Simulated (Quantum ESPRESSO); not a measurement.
## Magnetic state of MnAlGe from several starts

Aim: find out which collinear order of MnAlGe costs least.

Main program and level: Quantum ESPRESSO 7.5; PBE; plane waves with GBRV 1.5 PBE potentials, no spin-orbit coupling.

## 1. The structure

The structure is tetragonal, space group P4/nmm (No. 129). The conventional cell has a = 3.914 Å, b = 3.914 Å, c = 5.933 Å, α = 90.00°, β = 90.00°, γ = 90.00°. Mn has 4 Al at 2.54 Å and 4 Ge at 2.57 Å and 4 Mn at 2.77 Å nearest. Nearest to Al lie 4 Mn at 2.54 Å and 5 Ge at 2.65 to 2.77 Å. Ge has 4 Mn at 2.57 Å and 5 Al at 2.65 to 2.77 Å nearest. Farther neighbours are not listed.

The cell comes from the Crystallography Open Database.

## 2. Run 1, typed as ferro ++

The signs are those of the starting moments on the seeded atoms, the atoms that are given a moment.

pw.in reads:

```
&CONTROL
  calculation = 'scf'
  prefix = 'pwscf'
  outdir = './tmp'
  pseudo_dir = './pseudo'
  disk_io = 'nowf'
/
&SYSTEM
  ibrav = 0
  celldm(1) = 8
  nat = 6
  ntyp = 3
  ecutwfc = 40
  ecutrho = 280
  nbnd = 46
  occupations = 'smearing'
  smearing = 'fd'
  degauss = 0.00367493
  nspin = 2
  starting_magnetization(1) = 0.2333
  starting_magnetization(2) = 0
  starting_magnetization(3) = 0
/
&ELECTRONS
  conv_thr = 1.2d-08
  electron_maxstep = 150
  mixing_beta = 0.3
/
ATOMIC_SPECIES
Mn     54.9380 mn_pbe_v1.5.uspp.F.UPF
Al     26.9815 al_pbe_v1.uspp.F.UPF
Ge     72.6300 ge_pbe_v1.4.uspp.F.UPF
CELL_PARAMETERS alat
   0.9245485064732    0.0000000000000    0.0000000000000
   0.0000000000000    0.9245485064732    0.0000000000000
   0.0000000000000    0.0000000000000    1.4014681371756
ATOMIC_POSITIONS crystal
Mn      0.0000000000    0.0000000000    0.0000000000
Mn      0.5000000000    0.5000000000    0.0000000000
Al      0.5000000000    0.0000000000    0.7270000000
Al      0.0000000000    0.5000000000    0.2730000000
Ge      0.5000000000    0.0000000000    0.2800000000
Ge      0.0000000000    0.5000000000    0.7200000000
K_POINTS automatic
8 8 8 0 0 0
```

On the command line:

```bash
OMP_NUM_THREADS=1 mpirun -n 4 pw.x -nk 4 -in pw.in > pw.out
```

The program printed:

```text
Program PWSCF v.7.5 starts

     Message from routine setup:
     using ibrav=0 with symmetry is DISCOURAGED, use correct ibrav instead

     K-points division:     npool     =       4
     Subspace diagonalization in iterative solution of the eigenvalue problem:

     G-vector sticks info
     --------------------
     sticks:   dense  smooth     PW     G-vecs:    dense   smooth      PW
     Sum        1217     697    213                48547    20925    3485

     Using Slab Decomposition

     bravais-lattice index     =            0
     lattice parameter (alat)  =       8.0000  a.u.
     unit-cell volume          =     613.3560 (a.u.)^3
     number of atoms/cell      =            6
     number of atomic types    =            3
     number of electrons       =        64.00
     number of Kohn-Sham states=           46
     kinetic-energy cutoff     =      40.0000  Ry
     charge density cutoff     =     280.0000  Ry
     scf convergence threshold =      1.2E-08
     mixing beta               =       0.3000
     number of iterations used =            8  plain     mixing
     Exchange-correlation=  SLA  PW   PBX  PBC
                           (   1   4   3   4   0   0   0)

     celldm(1)=   8.000000  celldm(2)=   0.000000  celldm(3)=   0.000000
     celldm(4)=   0.000000  celldm(5)=   0.000000  celldm(6)=   0.000000

     crystal axes: (cart. coord. in units of alat)
               a(1) = (   0.924549   0.000000   0.000000 )
               a(2) = (   0.000000   0.924549   0.000000 )
               a(3) = (   0.000000   0.000000   1.401468 )

     reciprocal axes: (cart. coord. in units 2 pi/alat)
               b(1) = (  1.081609  0.000000  0.000000 )
               b(2) = (  0.000000  1.081609  0.000000 )
               b(3) = (  0.000000  0.000000  0.713537 )

     PseudoPot. # 1 for Mn read from file:
     mn_pbe_v1.5.uspp.F.UPF
     Pseudo is Ultrasoft + core correction, Zval = 15.0
     Generated by new atomic code, or converted to UPF format
     Using radial grid of  859 points,  6 beta functions with:
                l(1) =   0
                l(2) =   0
                l(3) =   1
                l(4) =   1
                l(5) =   2
                l(6) =   2
     Q(r) pseudized with  8 coefficients,  rinner =    0.950   0.950   0.950
                                                       0.950   0.950

     PseudoPot. # 2 for Al read from file:
     al_pbe_v1.uspp.F.UPF
     Pseudo is Ultrasoft + core correction, Zval =  3.0
     Generated by new atomic code, or converted to UPF format
     Using radial grid of  893 points,  3 beta functions with:
                l(1) =   0
                l(2) =   1
                l(3) =   2
     Q(r) pseudized with  8 coefficients,  rinner =    0.900   0.900   0.900
                                                       0.900   0.900

     PseudoPot. # 3 for Ge read from file:
     ge_pbe_v1.4.uspp.F.UPF
     Pseudo is Ultrasoft + core correction, Zval = 14.0
     Generated by new atomic code, or converted to UPF format
     Using radial grid of  873 points,  6 beta functions with:
                l(1) =   0
                l(2) =   0
                l(3) =   1
                l(4) =   1
                l(5) =   2
                l(6) =   2
     Q(r) pseudized with  8 coefficients,  rinner =    1.400   1.400   1.400
                                                       1.400   1.400

     atomic species   valence    mass     pseudopotential
     Mn               15.00    54.93800     Mn( 1.00)
     Al                3.00    26.98150     Al( 1.00)
     Ge               14.00    72.63000     Ge( 1.00)

     Starting magnetic structure
     atomic species   magnetization
     Mn              0.233
     Al              0.000
     Ge              0.000

     16 Sym. Ops., with inversion, found ( 8 have fractional translation)

   Cartesian axes

     site n.     atom                  positions (alat units)
         1        Mn     tau(   1) = (   0.0000000   0.0000000   0.0000000  )
         2        Mn     tau(   2) = (   0.4622743   0.4622743   0.0000000  )
         3        Al     tau(   3) = (   0.4622743   0.0000000   1.0188673  )
         4        Al     tau(   4) = (   0.0000000   0.4622743   0.3826008  )
         5        Ge     tau(   5) = (   0.4622743   0.0000000   0.3924111  )
         6        Ge     tau(   6) = (   0.0000000   0.4622743   1.0090571  )

     number of k points=    75  Fermi-Dirac smearing, width (Ry)=  0.0037
                       cart. coord. in units 2pi/alat
        k(    1) = (   0.0000000   0.0000000   0.0000000), wk =   0.0019531
        k(    2) = (   0.0000000   0.0000000   0.0891922), wk =   0.0039062
        k(    3) = (   0.0000000   0.0000000   0.1783844), wk =   0.0039062
        k(    4) = (   0.0000000   0.0000000   0.2675765), wk =   0.0039062
        k(    5) = (   0.0000000   0.0000000  -0.3567687), wk =   0.0019531
        [... 70 further k-points ...]

     Dense  grid:    48547 G-vectors     FFT dimensions: (  40,  40,  60)

     Smooth grid:    20925 G-vectors     FFT dimensions: (  30,  30,  45)

     Check: negative core charge=   -0.000024
     Generating pointlists ...
     new r_m :   0.2475 (alat units)  1.9802 (a.u.) for type    1
     new r_m :   0.2475 (alat units)  1.9802 (a.u.) for type    2
     new r_m :   0.2501 (alat units)  2.0010 (a.u.) for type    3

     Initial potential from superposition of free atoms

     starting charge      62.9932, renormalised to      64.0000
     Starting wfcs are   52 randomized atomic wfcs

     Self-consistent Calculation

     iteration #  1     ecut=    40.00 Ry     beta= 0.30
     Davidson diagonalization with overlap
     ethr =  1.00E-02,  avg # of iterations =  3.9

     total energy              =    -863.10173994 Ry
     estimated scf accuracy    <       0.98835172 Ry

     total magnetization       =     4.41 Bohr mag/cell
     absolute magnetization    =     5.16 Bohr mag/cell

     iteration #  2     ecut=    40.00 Ry     beta= 0.30
     Davidson diagonalization with overlap
     ethr =  1.54E-03,  avg # of iterations =  2.0

     total energy              =    -863.16486027 Ry
     estimated scf accuracy    <       0.15678129 Ry

     total magnetization       =     4.59 Bohr mag/cell
     absolute magnetization    =     5.33 Bohr mag/cell

     iteration #  3     ecut=    40.00 Ry     beta= 0.30
     Davidson diagonalization with overlap
     ethr =  2.45E-04,  avg # of iterations =  2.6

     total energy              =    -863.17613752 Ry
     estimated scf accuracy    <       0.22159945 Ry

     total magnetization       =     4.57 Bohr mag/cell
     absolute magnetization    =     5.26 Bohr mag/cell

     [... further iterations left out ...]

     iteration # 14     ecut=    40.00 Ry     beta= 0.30
     Davidson diagonalization with overlap
     ethr =  5.61E-10,  avg # of iterations =  2.7

     total energy              =    -863.21088323 Ry
     estimated scf accuracy    <       0.00000024 Ry

     total magnetization       =     3.47 Bohr mag/cell
     absolute magnetization    =     4.03 Bohr mag/cell

     iteration # 15     ecut=    40.00 Ry     beta= 0.30
     Davidson diagonalization with overlap
     ethr =  3.76E-10,  avg # of iterations =  2.5

     total energy              =    -863.21088338 Ry
     estimated scf accuracy    <       0.00000008 Ry

     total magnetization       =     3.47 Bohr mag/cell
     absolute magnetization    =     4.03 Bohr mag/cell

     iteration # 16     ecut=    40.00 Ry     beta= 0.30
     Davidson diagonalization with overlap
     ethr =  1.19E-10,  avg # of iterations =  2.8

     total energy              =    -863.21088356 Ry
     estimated scf accuracy    <       0.00000003 Ry

     total magnetization       =     3.47 Bohr mag/cell
     absolute magnetization    =     4.03 Bohr mag/cell

     iteration # 17     ecut=    40.00 Ry     beta= 0.30
     Davidson diagonalization with overlap
     ethr =  4.72E-11,  avg # of iterations =  2.1

     Magnetic moment per site  (integrated on atomic sphere of radius R)
     atom   1 (R=0.248)  charge= 13.4986  magn=  1.7837
     atom   2 (R=0.248)  charge= 13.4986  magn=  1.7837
     atom   3 (R=0.248)  charge=  1.2450  magn= -0.0287
     atom   4 (R=0.248)  charge=  1.2450  magn= -0.0287
     atom   5 (R=0.250)  charge= 12.1010  magn= -0.0520
     atom   6 (R=0.250)  charge= 12.1010  magn= -0.0520

     End of self-consistent calculation

     Number of k-points >= 100: set verbosity='high' to print the bands.

     the Fermi energy is    12.2227 ev

!    total energy              =    -863.21088363 Ry
     estimated scf accuracy    <          8.6E-10 Ry
     smearing contrib. (-TS)   =      -0.00191388 Ry
     internal energy E=F+TS    =    -863.20896975 Ry

     The total energy is F=E-TS. E is the sum of the following terms:
     one-electron contribution =    -580.69470388 Ry
     hartree contribution      =     334.67326537 Ry
     xc contribution           =    -178.58846334 Ry
     ewald contribution        =    -438.59906790 Ry

     total magnetization       =     3.47 Bohr mag/cell
     absolute magnetization    =     4.03 Bohr mag/cell

     convergence has been achieved in  17 iterations

=------------------------------------------------------------------------------=
   JOB DONE.
=------------------------------------------------------------------------------=
```

Wall time 2.1 min (4 MPI ranks of Arm Neoverse V1, shared host); peak memory 0.72 GiB.

Spin moment in the atom's sphere by atom:

```csv
atom,spin moment in the atom's sphere (μB)
Mn1,1.78
Mn2,1.78
Al3,-0.03
Al4,-0.03
Ge5,-0.05
Ge6,-0.05
```

Numbers from this step:

- smearing term TS: 0.02604 eV
- magnetization: 3.471 μB
- absolute magnetization: 4.029 μB
- final state: ferromagnetic

## 3. Run 2 (antiferro +−)

pw.in: that of step 2 with these lines changed.

```diff
@@ -11,6 +11,6 @@
   nat = 6
-  ntyp = 3
+  ntyp = 4
   ecutwfc = 40
   ecutrho = 280
-  nbnd = 46
+  nbnd = 43
   occupations = 'smearing'
@@ -20,4 +20,5 @@
   starting_magnetization(1) = 0.2333
-  starting_magnetization(2) = 0
+  starting_magnetization(2) = -0.2333
   starting_magnetization(3) = 0
+  starting_magnetization(4) = 0
 /
@@ -29,3 +30,4 @@
 ATOMIC_SPECIES
-Mn     54.9380 mn_pbe_v1.5.uspp.F.UPF
+Mn1    54.9380 mn_pbe_v1.5.uspp.F.UPF
+Mn2    54.9380 mn_pbe_v1.5.uspp.F.UPF
 Al     26.9815 al_pbe_v1.uspp.F.UPF
@@ -37,4 +39,4 @@
 ATOMIC_POSITIONS crystal
-Mn      0.0000000000    0.0000000000    0.0000000000
-Mn      0.5000000000    0.5000000000    0.0000000000
+Mn1     0.0000000000    0.0000000000    0.0000000000
+Mn2     0.5000000000    0.5000000000    0.0000000000
 Al      0.5000000000    0.0000000000    0.7270000000
```

The program printed:

```text
[banner, memory and clock lines left out]
Program PWSCF v.7.5 starts

     Message from routine setup:
     using ibrav=0 with symmetry is DISCOURAGED, use correct ibrav instead

     bravais-lattice index     =            0
     lattice parameter (alat)  =       8.0000  a.u.
     unit-cell volume          =     613.3560 (a.u.)^3
     number of atoms/cell      =            6
     number of atomic types    =            4
     number of electrons       =        64.00
     number of Kohn-Sham states=           43
     kinetic-energy cutoff     =      40.0000  Ry
     charge density cutoff     =     280.0000  Ry
     scf convergence threshold =      1.2E-08
     mixing beta               =       0.3000
     number of iterations used =            8  plain     mixing
     Exchange-correlation=  SLA  PW   PBX  PBC
                           (   1   4   3   4   0   0   0)

     celldm(1)=   8.000000  celldm(2)=   0.000000  celldm(3)=   0.000000
     celldm(4)=   0.000000  celldm(5)=   0.000000  celldm(6)=   0.000000

     crystal axes: (cart. coord. in units of alat)
               a(1) = (   0.924549   0.000000   0.000000 )
               a(2) = (   0.000000   0.924549   0.000000 )
               a(3) = (   0.000000   0.000000   1.401468 )

     reciprocal axes: (cart. coord. in units 2 pi/alat)
               b(1) = (  1.081609  0.000000  0.000000 )
               b(2) = (  0.000000  1.081609  0.000000 )
               b(3) = (  0.000000  0.000000  0.713537 )

     PseudoPot. # 1 for Mn read from file:
     mn_pbe_v1.5.uspp.F.UPF
     Pseudo is Ultrasoft + core correction, Zval = 15.0

     PseudoPot. # 2 for Mn read from file:
     mn_pbe_v1.5.uspp.F.UPF
     Pseudo is Ultrasoft + core correction, Zval = 15.0

     PseudoPot. # 3 for Al read from file:
     al_pbe_v1.uspp.F.UPF
     Pseudo is Ultrasoft + core correction, Zval =  3.0

     PseudoPot. # 4 for Ge read from file:
     ge_pbe_v1.4.uspp.F.UPF
     Pseudo is Ultrasoft + core correction, Zval = 14.0

     atomic species   valence    mass     pseudopotential
     Mn1              15.00    54.93800     Mn( 1.00)
     Mn2              15.00    54.93800     Mn( 1.00)
     Al                3.00    26.98150     Al( 1.00)
     Ge               14.00    72.63000     Ge( 1.00)

     Starting magnetic structure
     atomic species   magnetization
     Mn1             0.233
     Mn2            -0.233
     Al              0.000
     Ge              0.000

      8 Sym. Ops. (no inversion) found

   Cartesian axes

     site n.     atom                  positions (alat units)
         1        Mn1    tau(   1) = (   0.0000000   0.0000000   0.0000000  )
         2        Mn2    tau(   2) = (   0.4622743   0.4622743   0.0000000  )
         3        Al     tau(   3) = (   0.4622743   0.0000000   1.0188673  )
         4        Al     tau(   4) = (   0.0000000   0.4622743   0.3826008  )
         5        Ge     tau(   5) = (   0.4622743   0.0000000   0.3924111  )
         6        Ge     tau(   6) = (   0.0000000   0.4622743   1.0090571  )

     number of k points=    75  Fermi-Dirac smearing, width (Ry)=  0.0037
                       cart. coord. in units 2pi/alat
        k(    1) = (   0.0000000   0.0000000   0.0000000), wk =   0.0019531
        k(    2) = (   0.0000000   0.0000000   0.0891922), wk =   0.0039062
        k(    3) = (   0.0000000   0.0000000   0.1783844), wk =   0.0039062
        k(    4) = (   0.0000000   0.0000000   0.2675765), wk =   0.0039062
        k(    5) = (   0.0000000   0.0000000  -0.3567687), wk =   0.0019531
        [... 70 further k-points ...]

     Dense  grid:    48547 G-vectors     FFT dimensions: (  40,  40,  60)

     Smooth grid:    20925 G-vectors     FFT dimensions: (  30,  30,  45)

     Check: negative core charge=   -0.000024
     Generating pointlists ...
     new r_m :   0.2475 (alat units)  1.9802 (a.u.) for type    1
     new r_m :   0.2475 (alat units)  1.9802 (a.u.) for type    2
     new r_m :   0.2475 (alat units)  1.9802 (a.u.) for type    3
     new r_m :   0.2501 (alat units)  2.0010 (a.u.) for type    4

     Initial potential from superposition of free atoms

     starting charge      62.9932, renormalised to      64.0000
     Starting wfcs are   52 randomized atomic wfcs

     Self-consistent Calculation

     iteration #  1     ecut=    40.00 Ry     beta= 0.30
     Davidson diagonalization with overlap
     ethr =  1.00E-02,  avg # of iterations =  3.0

     total energy              =    -863.09008751 Ry
     estimated scf accuracy    <       0.97224207 Ry

     total magnetization       =    -0.00 Bohr mag/cell
     absolute magnetization    =     5.29 Bohr mag/cell

     iteration #  2     ecut=    40.00 Ry     beta= 0.30
     Davidson diagonalization with overlap
     ethr =  1.52E-03,  avg # of iterations =  2.1

     total energy              =    -863.12598099 Ry
     estimated scf accuracy    <       0.23031032 Ry

     total magnetization       =     0.00 Bohr mag/cell
     absolute magnetization    =     5.60 Bohr mag/cell

     [... further iterations left out ...]

     iteration # 14     ecut=    40.00 Ry     beta= 0.30
     Davidson diagonalization with overlap
     ethr =  1.03E-09,  avg # of iterations =  2.2

     total energy              =    -863.18890619 Ry
     estimated scf accuracy    <       0.00000003 Ry

     total magnetization       =    -0.00 Bohr mag/cell
     absolute magnetization    =     4.95 Bohr mag/cell

     iteration # 15     ecut=    40.00 Ry     beta= 0.30
     Davidson diagonalization with overlap
     ethr =  4.37E-11,  avg # of iterations =  4.0

     Magnetic moment per site  (integrated on atomic sphere of radius R)
     atom   1 (R=0.248)  charge= 13.5016  magn=  2.1585
     atom   2 (R=0.248)  charge= 13.5016  magn= -2.1587
     atom   3 (R=0.248)  charge=  1.2506  magn=  0.0000
     atom   4 (R=0.248)  charge=  1.2506  magn=  0.0000
     atom   5 (R=0.250)  charge= 12.1068  magn=  0.0000
     atom   6 (R=0.250)  charge= 12.1068  magn=  0.0000

     End of self-consistent calculation

     Number of k-points >= 100: set verbosity='high' to print the bands.

     the Fermi energy is    12.1828 ev

!    total energy              =    -863.18890628 Ry
     estimated scf accuracy    <       0.00000001 Ry
     smearing contrib. (-TS)   =      -0.00243244 Ry
     internal energy E=F+TS    =    -863.18647384 Ry

     The total energy is F=E-TS. E is the sum of the following terms:
     one-electron contribution =    -580.75959560 Ry
     hartree contribution      =     334.84114681 Ry
     xc contribution           =    -178.66895715 Ry
     ewald contribution        =    -438.59906790 Ry

     total magnetization       =    -0.00 Bohr mag/cell
     absolute magnetization    =     4.95 Bohr mag/cell

     convergence has been achieved in  15 iterations
```

It took 1.7 min on 4 MPI ranks; peak memory 0.72 GiB.

Spin moment in the atom's sphere by atom:

```csv
atom,spin moment in the atom's sphere (μB)
Mn1,2.16
Mn2,-2.16
Al3,0.00
Al4,0.00
Ge5,0.00
Ge6,0.00
```

Numbers from this step:

```
smearing term TS       : 0.03309 eV
magnetization          : 0 μB
absolute magnetization : 4.947 μB
final state            : antiferromagnetic
```

(Continued in part 2 of 2.)

[Logs and program files are shortened in this print: banners, set-up blocks, solver, clock and traceback lines can be left out without a mark of their own.]

[Logs are printed without paths, hosts, clocks, repeated set-up lines and the standing remarks that a program may print on its own settings, such as how far it seeks lower states.]

[Hosts, paths, dates, database ids (printed as entryN), source tags and the programs' standing remarks are cut or masked in the printed files.]

[Where a cell is said to come from a database of computed structures, the database is the Materials Project.]
